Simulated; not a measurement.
**Collinear magnetic orders of GdIn**

A self-consistent run ends on one state, which hangs on the start. Several orders of GdIn are therefore started and their energies compared.

Calculated with an electronic-structure code; PBEsol with U = 6 eV on Gd f; plane-wave spin-polarised DFT, collinear, default PAW files, self-consistent single point.

Most raw output is cut from this account.

In doubt: couplings from runs with rigid moments are approximate, which bears on exchange couplings and what follows from them.

## Step 1: Starting point

The structure is tetragonal, space group P4/mmm (No. 123). The conventional cell has a = 3.830 Å, b = 3.830 Å, c = 3.640 Å, α = 90.00°, β = 90.00°, γ = 90.00°. Nearest to Gd lie 8 In at 3.26 Å and 2 Gd at 3.64 Å. Nearest to In lie 8 Gd at 3.26 Å and 2 In at 3.64 Å. Farther neighbours are not listed.

## Step 2: Run 1 (ferro +)

A self-consistent run from these starting moments shows which magnetic state they lead to.

All moments start parallel, the simplest order.

The input, input.yaml:

```yaml
crystal:
  lattice:
    - [3.83, 0.0, 0.0]
    - [0.0, 3.83, 0.0]
    - [0.0, 0.0, 3.64]
  atoms:
    - { symbol: Gd, position: [0.0, 0.0, 0.0], spin: 7.0 }
    - { symbol: In, position: [0.5, 0.5, 0.5] }
magnetization:
  spin_polarized: true
kpoints:
  mp_grid: { grid: [12, 12, 12] }
hamiltonian:
  xc: pbesol
  hubbard: { sites: [{ species: Gd, l: f, u_eff: 6.0 }] }
scf:
  occupations: { method: fermi_dirac, width: 0.1 }
  lower_state_search: "off"
checkpoint:
  write: ground.run
  compress: false
  write_wavefunctions: false
  write_every: 100000
output:
  write_density: true
  write_potential: true
  elf: true
  volumetric_format: npy
```

Command:

```console
dft run input.yaml --threads 2 --pin off --max-ram 5120MiB --backend cpu --events-out ev --progress --plain --runs-dir out
```

The job ended after 36 s (2 threads of Arm Neoverse V1, shared host; peak memory 0.68 GiB; 68 s of CPU time).

Site moment by atom:

```csv
atom,site moment (μB)
Gd1,7.22
In2,-0.03
```

The run ends ferromagnetic, with moments up to 7.22 μB.

Spin density in the ac plane at fractional y = 0.000, with atoms of Gd within 0.2 Å of it.

Ten even steps from '0' (0 e/Å³) to '9' (14 e/Å³), each cell a mean:
```
74100000000025
21000000000002
00000000000000
00000000000000
00000000000000
00000000000000
00000000000000
00000000000000
00000000000000
00000000000000
10000000000001
64100000000014
96100000000037
```
Columns run along a (3.8 Å), rows up along c (3.6 Å). Atoms in or near the plane, at fractional coordinates: Gd at (0.00, 0.00).

Valence density in the ac plane at fractional y = 0.000, with atoms of Gd within 0.2 Å of it. It is the smooth field of the valence electrons, not physical close to the nuclei.

Values in e/Å³, 13 rows by 14 columns, each cell a mean:
```
11  9  4  1  0  0  0  0  0  0  1  2  6 10
 7  5  2  1  0  0  0  0  0  0  0  1  3  6
 2  2  1  0  0  0  0  0  0  0  0  0  1  2
 1  0  0  0  0  0  0  0  0  0  0  0  0  1
 0  0  0  0  0  0  0  0  0  0  0  0  0  0
 0  0  0  0  0  0  0  0  0  0  0  0  0  0
 0  0  0  0  0  0  0  0  0  0  0  0  0  0
 0  0  0  0  0  0  0  0  0  0  0  0  0  0
 0  0  0  0  0  0  0  0  0  0  0  0  0  0
 1  1  1  0  0  0  0  0  0  0  0  0  1  1
 5  3  2  1  0  0  0  0  0  0  0  1  2  4
10  8  4  1  0  0  0  0  0  0  0  2  5  9
13 10  5  2  0  0  0  0  0  0  1  2  7 11
```
Columns run along a (3.8 Å), rows up along c (3.6 Å). Atoms in or near the plane, at fractional coordinates: Gd at (0.00, 0.00).

ELF in the ac plane at fractional y = 0.000, with atoms of Gd within 0.2 Å of it. It is the smooth field of the valence electrons, not physical close to the nuclei.

Ten even steps from '_' (0.11) to '@' (0.83), each cell a mean:
```
++%%@@##::____..____==%%@@##
@@@@@@++..__....____::**@@@@
%%%%++..____::::..____::**%%
==--..____..--==--..____::--
________::--======--..______
____..::--==++++====--::..__
......::--==++++++==--::....
______..::========--::______
::::______::--==--..____..::
%%##==..____::--::____..++##
@@@@%%==____..::..__..++%%@@
**@@@@##::____..____--%%@@%%
..**@@%%--____..____==@@@@++
```
Columns run along a (3.8 Å), rows up along c (3.6 Å). Atoms in or near the plane, at fractional coordinates: Gd at (0.00, 0.00).

## Step 3: Run 2 (antiferro q=(1/2,1/2,1/2) +−)

Wavevectors q are in fractions of the reciprocal vectors of the first cell as typed.

Opposed moments come next; the k mesh has the same density, so that energies compare.

The cell is doubled to 4 atoms to hold this order.

input.yaml, the sections that differ from step 2:

```yaml
crystal:
  lattice:
    - [7.66, 0.0, 0.0]
    - [3.83, 3.83, 0.0]
    - [3.83, 0.0, 3.64]
  atoms:
    - { symbol: Gd, position: [0.0, 0.0, 0.0], spin: 7.0 }
    - { symbol: Gd, position: [0.5, 0.0, 0.0], spin: -7.0 }
    - { symbol: In, position: [0.75, 0.5, 0.5] }
    - { symbol: In, position: [0.25, 0.5, 0.5] }
kpoints:
  mp_grid: { grid: [6, 12, 12] }
# magnetization, hamiltonian, scf, checkpoint: as in step 2
# output: removed
```

Run time: 30 s. Hardware: 2 threads; peak memory 1 GiB; 58 s of CPU time.

Site moment by atom:

```csv
atom,site moment (μB)
Gd1,7.16
Gd2,-7.16
In3,0.00
In4,0.00
```

The run ends antiferromagnetic, with moments up to 7.16 μB, 5.71 meV an atom above the first run in free energy.

## Step 4: Run 3 (antiferro q=(0,0,1/2) +−)

The cell is doubled to 4 atoms to hold this order.

This run holds the same structure in another cell (a 7.660 → 3.830 Å, b 5.416 → 3.830 Å, c 5.284 → 7.280 Å, α 59.2 → 90.0°, β 43.5 → 90.0°, γ 45.0 → 90.0°).

input.yaml, the sections that differ from step 3:

```yaml
crystal:
  lattice:
    - [3.83, 0.0, 0.0]
    - [0.0, 3.83, 0.0]
    - [0.0, 0.0, 7.28]
  atoms:
    - { symbol: Gd, position: [0.0, 0.0, 0.0], spin: 7.0 }
    - { symbol: Gd, position: [0.0, 0.0, 0.5], spin: -7.0 }
    - { symbol: In, position: [0.5, 0.5, 0.25] }
    - { symbol: In, position: [0.5, 0.5, 0.75] }
kpoints:
  mp_grid: { grid: [12, 12, 6] }
# magnetization, hamiltonian, scf, checkpoint: as in step 3
```

Wall time 25 s (2 threads); peak memory 1.1 GiB; 50 s of CPU time.

Site moment by atom:

```csv
atom,site moment (μB)
Gd1,7.26
Gd2,-7.26
In3,0.00
In4,0.00
```

The run ends antiferromagnetic, with moments up to 7.26 μB, 8.91 meV an atom below the first run in free energy.

## Step 5: Run 4 (antiferro q=(0,1/2,0) +−)

The cell is doubled to 4 atoms to hold this order.

This run holds the same structure in another cell (b 3.830 → 7.660 Å, c 7.280 → 3.640 Å).

input.yaml, the sections that differ from step 4:

```yaml
crystal:
  lattice:
    - [3.83, 0.0, 0.0]
    - [0.0, 7.66, 0.0]
    - [0.0, 0.0, 3.64]
  atoms:
    - { symbol: Gd, position: [0.0, 0.0, 0.0], spin: 7.0 }
    - { symbol: Gd, position: [0.0, 0.5, 0.0], spin: -7.0 }
    - { symbol: In, position: [0.5, 0.25, 0.5] }
    - { symbol: In, position: [0.5, 0.75, 0.5] }
kpoints:
  mp_grid: { grid: [12, 6, 12] }
# magnetization, hamiltonian, scf, checkpoint: as in step 4
```

It took 60 s on 2 threads; peak memory 1.6 GiB; 1.8 min of CPU time.

The run ends antiferromagnetic, with moments up to 7.29 μB, 13.6 meV an atom below the first run in free energy.

## Step 6: Order 5, typed as antiferro q=(0,1/2,1/2) +−

The cell is doubled to 4 atoms to hold this order.

This run holds the same structure in another cell (c 3.640 → 5.284 Å, α 90.0 → 43.5°).

input.yaml, the sections that differ from step 5:

```yaml
crystal:
  lattice:
    - [3.83, 0.0, 0.0]
    - [0.0, 7.66, 0.0]
    - [0.0, 3.83, 3.64]
  atoms:
    - { symbol: Gd, position: [0.0, 0.0, 0.0], spin: 7.0 }
    - { symbol: Gd, position: [0.0, 0.5, 0.0], spin: -7.0 }
    - { symbol: In, position: [0.5, 0.0, 0.5] }
    - { symbol: In, position: [0.5, 0.5, 0.5] }
# magnetization, kpoints, hamiltonian, scf, checkpoint: as in step 5
```

It took 58 s on 2 threads; peak memory 1.5 GiB; 1.9 min of CPU time.

The run ends antiferromagnetic, with moments up to 7.20 μB, 1.61 meV an atom above the first run in free energy.

## Step 7: Start 6: antiferro q=(1/2,1/2,0) +−

This order needs a doubled cell of 4 atoms.

This run holds the same structure in another cell (a 3.830 → 7.660 Å, b 7.660 → 5.416 Å, c 5.284 → 3.640 Å, α 43.5 → 90.0°, γ 90.0 → 45.0°).

input.yaml, the sections that differ from step 6:

```yaml
crystal:
  lattice:
    - [7.66, 0.0, 0.0]
    - [3.83, 3.83, 0.0]
    - [0.0, 0.0, 3.64]
  atoms:
    - { symbol: Gd, position: [0.0, 0.0, 0.0], spin: 7.0 }
    - { symbol: Gd, position: [0.5, 0.0, 0.0], spin: -7.0 }
    - { symbol: In, position: [0.0, 0.5, 0.5] }
    - { symbol: In, position: [0.5, 0.5, 0.5] }
kpoints:
  mp_grid: { grid: [6, 12, 12] }
# magnetization, hamiltonian, scf, checkpoint: as in step 6
```

Elapsed: 27 s, on 2 threads; peak memory 1.1 GiB.

The run ends antiferromagnetic, with moments up to 7.25 μB, 5.47 meV an atom below the first run in free energy.

## Step 8: Ranking

Lowest of the starts tried; no proof of the ground state. Ranking, by row:

```csv
typed order,final state,order kept,energy over the lowest (meV an atom),energy (meV a magnetic atom),largest moment (μB),net moment (μB a cell),atoms
"antiferro q=(0,1/2,0) +-",antiferromagnetic,yes,0,0,7.287,0,4
"antiferro q=(0,0,1/2) +-",antiferromagnetic,yes,4.667,9.335,7.259,0,4
"antiferro q=(1/2,1/2,0) +-",antiferromagnetic,yes,8.115,16.23,7.253,0,4
ferro +,ferromagnetic,yes,13.58,27.16,7.215,7.351,2
"antiferro q=(0,1/2,1/2) +-",antiferromagnetic,yes,15.19,30.38,7.205,0,4
"antiferro q=(1/2,1/2,1/2) +-",antiferromagnetic,yes,19.29,38.58,7.163,0,4
```

## Step 9: Do the couplings give these energies?

Couplings from a run on the lowest state (rigid moments), the nearest shells, then any above a tenth of the largest J:

```csv
pair,distance (Å),mean J (meV),range within the shell (meV)
Gd–Gd,3.64,7.98,0
Gd–Gd,3.83,1.65,2.5
Gd–Gd,5.28,-0.928,0.25
Gd–Gd,5.42,-0.943,0
Gd–Gd,6.53,-0.705,0
Gd–Gd,7.28,0.407,0
Gd–Gd,7.66,0.126,0.098
Gd–Gd,8.23,-0.157,0
```

With E = −Σ J e·e over ordered pairs, summed pair by pair out to 11.49 Å, the orders cost (meV a magnetic atom):

```csv
typed order,self-consistent,from the couplings
"antiferro q=(0,1/2,0) +-",0.0,0.0
"antiferro q=(0,0,1/2) +-",9.3,32.1
"antiferro q=(1/2,1/2,0) +-",16.2,21.4
ferro +,27.2,27.3
"antiferro q=(0,1/2,1/2) +-",30.4,44.3
"antiferro q=(1/2,1/2,1/2) +-",38.6,55.2
```

## Step 10: What came out

| Item | Value |
| --- | --- |
| lowest state found | antiferromagnetic (typed antiferro q=(0,1/2,0) +−) |
| largest site moment in that state | 7.29 μB |
| net moment a cell in that state | 0 μB |
| next state | antiferromagnetic, 9.33 meV a magnetic atom higher |

In words: Of the runs that finished, the antiferromagnetic state from the start «antiferro q=(0,1/2,0) +−» lies lowest, with moments up to 7.29 μB, 9.3 meV a magnetic atom below the next, another antiferromagnetic state. The moments on Gd change by no more than 2 % between the orders, so they keep their size. The couplings rank the orders otherwise than the self-consistent runs; why was not tested.

Caveats: Only free energies at a smearing of 0.1 eV are compared; with states at the Fermi level the differences shift at zero width. Only 6 distinct collinear end states were compared; further patterns, canted and longer-period orders are not in the ranking. The cell is a database entry; whether it is the phase that this substance takes at low temperature was not checked, so the results belong to this structure alone. The program's own search for lower states was off in the run that this rests on. The 4f shell is half filled, so it carries no orbital moment to first order.

[Logs and program files are shortened in this print: banners, set-up blocks, solver, clock and traceback lines can be left out without a mark of their own.]

[Logs are printed without paths, hosts, clocks, repeated set-up lines and the standing remarks that a program may print on its own settings, such as how far it seeks lower states.]

[Hosts, paths, dates, database ids (printed as entryN), source tags and the programs' standing remarks are cut or masked in the printed files.]

[Where a cell is said to come from a database of computed structures, the database is the Materials Project.]
